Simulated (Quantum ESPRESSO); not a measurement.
**BaF2 (Frankdicksonite): from Born charge to LO-TO splitting**

How high does the longitudinal optical mode of BaF2 (Frankdicksonite) lie, given the transverse one, the Born charge and ε∞?

Calculated with Quantum ESPRESSO 7.5; DFT PBE, scalar-relativistic, plane waves, PseudoDojo norm-conserving pseudopotentials.

## 1. The relaxed structure

It takes space group Fm-3m (No. 225, cubic). Conventional cell: a = 6.260 Å, b = 6.260 Å, c = 6.260 Å, α = 90.00°, β = 90.00°, γ = 90.00°. Nearest to Ba lie 8 F at 2.71 Å. F has 4 Ba at 2.71 Å nearest. Farther neighbours and most contacts between anions are not listed.

This is the cell after its relaxation at this level of theory, not the database cell from which that began.

## 2. What the response run gave

A linear-response run on the relaxed cell, with the response to an electric field; only its zone-centre results are used. Cutoff 92 Ry, k mesh 8×8×8.

The log of the run:

```text
[banners, grids, parts of the stress and lines that vanish by symmetry left out]
Program PHONON v.7.5
     Reading xml data from directory:

[...]
Exchange-correlation= PBE
                           (   1   4   3   4   0   0   0)
[...]
kinetic-energy cut-off    =      92.0000  Ry
     charge density cut-off    =     368.0000  Ry
     convergence threshold     =      1.0E-18
[...]
Exchange-correlation= PBE
                           (   1   4   3   4   0   0   0)
[...]
q = (   0.0000000   0.0000000   0.0000000 )
     49 Sym.Ops. (with q -> -q+G )
     G cutoff =  652.2979  (  49493 G-vectors)     FFT grid: ( 54, 54, 54)
     number of k points=    29
[...]
Mode symmetry, O_h (m-3m)  point group:
[...]
Dielectric constant
[...]
End of electric fields calculation
          Dielectric constant in cartesian axis
          (       2.321454411       0.000000000       0.000000000 )
          (       0.000000000       2.321454411      -0.000000000 )
          (       0.000000000      -0.000000000       2.321454411 )
          Effective charges (d Force / dE) in cartesian axis without acoustic sum rule applied (asr)
           atom    1  Ba    Mean Z*:        2.56939
      Ex  (        2.56939       -0.00000       -0.00000 )
      Ey  (       -0.00000        2.56939        0.00000 )
      Ez  (       -0.00000        0.00000        2.56939 )
           atom    2  F     Mean Z*:       -1.28485
      Ex  (       -1.28485       -0.00000       -0.00000 )
      Ey  (       -0.00000       -1.28485       -0.00000 )
      Ez  (       -0.00000       -0.00000       -1.28485 )
           atom    3  F     Mean Z*:       -1.28485
      Ex  (       -1.28485       -0.00000        0.00000 )
      Ey  (       -0.00000       -1.28485        0.00000 )
      Ez  (        0.00000        0.00000       -1.28485 )
          Effective charges Sum: Mean:       -0.00031
[...]
Effective charges (d Force / dE) in cartesian axis with asr applied:
           atom    1  Ba    Mean Z*:        2.56949
[...]
atom    2  F     Mean Z*:       -1.28475
[...]
atom    3  F     Mean Z*:       -1.28475
[...]
Representation #   1 modes #   1   2   3
[...]
End of self-consistent calculation
     Convergence has been achieved
     Representation #   2 modes #   4   5   6
[...]
End of self-consistent calculation
     Convergence has been achieved
     Representation #   3 modes #   7   8   9
[...]
End of self-consistent calculation
     Convergence has been achieved
[...]
Dielectric constant in cartesian axis
          (       2.321454411       0.000000000       0.000000000 )
          (       0.000000000       2.321454411      -0.000000000 )
          (       0.000000000      -0.000000000       2.321454411 )
          Effective charges (d Force / dE) in cartesian axis without acoustic sum rule applied (asr)
           atom    1  Ba    Mean Z*:        2.56939
      Ex  (        2.56939       -0.00000       -0.00000 )
      Ey  (       -0.00000        2.56939        0.00000 )
      Ez  (       -0.00000        0.00000        2.56939 )
           atom    2  F     Mean Z*:       -1.28485
      Ex  (       -1.28485       -0.00000       -0.00000 )
      Ey  (       -0.00000       -1.28485       -0.00000 )
      Ez  (       -0.00000       -0.00000       -1.28485 )
           atom    3  F     Mean Z*:       -1.28485
      Ex  (       -1.28485       -0.00000        0.00000 )
      Ey  (       -0.00000       -1.28485        0.00000 )
      Ez  (        0.00000        0.00000       -1.28485 )
          Effective charges Sum: Mean:       -0.00031
[...]
Effective charges (d Force / dE) in cartesian axis with asr applied:
           atom    1  Ba    Mean Z*:        2.56949
[...]
atom    2  F     Mean Z*:       -1.28475
[...]
atom    3  F     Mean Z*:       -1.28475
[...]
q = (    0.000000000   0.000000000   0.000000000 )
[...]
freq (    1) =      -0.035602 [THz] =      -1.187552 [cm-1]
     freq (    2) =      -0.035602 [THz] =      -1.187552 [cm-1]
     freq (    3) =      -0.035602 [THz] =      -1.187552 [cm-1]
     freq (    4) =       4.986170 [THz] =     166.320721 [cm-1]
     freq (    5) =       4.986170 [THz] =     166.320721 [cm-1]
     freq (    6) =       4.986170 [THz] =     166.320721 [cm-1]
     freq (    7) =       6.976559 [THz] =     232.712946 [cm-1]
     freq (    8) =       6.976559 [THz] =     232.712946 [cm-1]
     freq (    9) =       6.976559 [THz] =     232.712946 [cm-1]
[...]
Mode symmetry, O_h (m-3m)  point group:
     freq (   1-   3) =         -1.2  [cm-1]   --> T_1u G_15  G_4- I
     freq (   4-   6) =        166.3  [cm-1]   --> T_1u G_15  G_4- I
     freq (   7-   9) =        232.7  [cm-1]   --> T_2g G_25' G_5+ R

   JOB DONE.
```

```
                       quantity    value
             cell volume Ω (Å³)   61.337
                 mass of Ba (u)  137.327
                  mass of F (u)   18.998
     Born charge of Ba, raw (e)    2.569
      Born charge of F, raw (e)   -1.285
                             ε∞    2.321
ω(TO) after the sum rule (cm⁻¹)    166.3
```

## 3. The calculation

The charges must sum to zero over the cell; taking off their mean, 0.000 e, leaves Z* = 2.569 e on Ba. In the polar mode Ba moves against the two F, so the reduced mass is μ = 137.33 × 38.00 / 175.32 = 29.762 u.

A longitudinal wave builds up a field that adds to the restoring force: ω(LO)² = ω(TO)² + 4π Z*² / (μ Ω ε∞), in Hartree atomic units. With μ = 54253 electron masses and Ω = 413.93 bohr³ the second term is 1.5914e-06 Ha², or 76657 cm⁻² (1 Ha = 219474.6 cm⁻¹).

So ω(LO) = √(27666 + 76657) = 323.0 cm⁻¹, and by the Lyddane-Sachs-Teller relation ε₀ = ε∞ (ω(LO)/ω(TO))² = 8.75.

## 4. Check against the program

The analysis program adds the same non-analytic term to the full matrix, here for q along (1 0 0).

The log of the run:

```text
[banners, grids, parts of the stress and lines that vanish by symmetry left out]
[banner, memory and clock lines left out]
Program DYNMAT v.7.5

     Reading Dynamical Matrix from file g.dyn
     ...Force constants read
     ...epsilon and Z* read

     Polarizability (A^3 units)
     multiply by 0.694211 for Clausius-Mossotti correction
         6.450117    0.000000    0.000000
         0.000000    6.450117   -0.000000
         0.000000   -0.000000    6.450117

     IR activities are in (D/A)^2/amu units

# mode   [cm-1]    [THz]      IR
    1     -0.00   -0.0000    0.0000
    2      0.00    0.0000    0.0000
[...]
8    232.72    6.9767    0.0000
    9    322.99    9.6831    5.1180

[end of the log left out, with the tail of the file of modes that dynmat.x writes under the same name]
```

ε₀ comes from the program's run without a direction of q.

| quantity | by hand | program |
| --- | --- | --- |
| ω(LO) (cm⁻¹) | 323.0 | 323.0 |
| ε₀ | 8.75 | 8.75 |

## 5. Results

| Quantity | Value |
| --- | --- |
| TO mode | 166.3 cm⁻¹ |
| LO mode | 323.0 cm⁻¹ |
| static dielectric constant | 8.754 |

**Reading.** The LO mode of BaF2 (Frankdicksonite) lies at 323 cm⁻¹, 157 cm⁻¹ above the TO mode; the formula meets the program within 0.1 cm⁻¹, as it must for a cubic crystal with one polar mode. ω(LO)² − ω(TO)² goes with Z*²/ε∞: an error of 5 % in ε∞ would move the LO mode by 5.7 cm⁻¹, and semilocal functionals tend to overestimate ε∞. These are harmonic values at zero temperature, at the volume of this functional, for the structure held cubic; stability elsewhere in the zone is no part of this calculation.

Wall times in the study that this comes from, which may hold more runs than are used here (PBE, BaF2, 3 atoms, k-mesh 8×8×8, cutoff 92 Ry), on shared hosts:

| program | run | hardware | runs | wall time |
| --- | --- | --- | --- | --- |
| Quantum ESPRESSO's pw.x | SCF | 4 MPI ranks of Arm Neoverse V2 | 1 | 20 s |
| Quantum ESPRESSO's ph.x | phonons by linear response | 4 MPI ranks of Arm Neoverse V2 | 1 | 7.6 min |
| Quantum ESPRESSO's dynmat.x | zone-centre modes, IR and Raman | 1 thread of Arm Neoverse V2 | 2 | 0.51 s each |

Each time is that of one step. Some steps read the files of earlier runs, which need not all be listed here.

[Host names and launcher messages were left out of these logs when they were recorded.]

[Logs are printed without paths, hosts, clocks, repeated set-up lines and the standing remarks that a program may print on its own settings, such as how far it seeks lower states.]

[Hosts, paths, dates, database ids (printed as entryN), source tags and the programs' standing remarks are cut or masked in the printed files.]
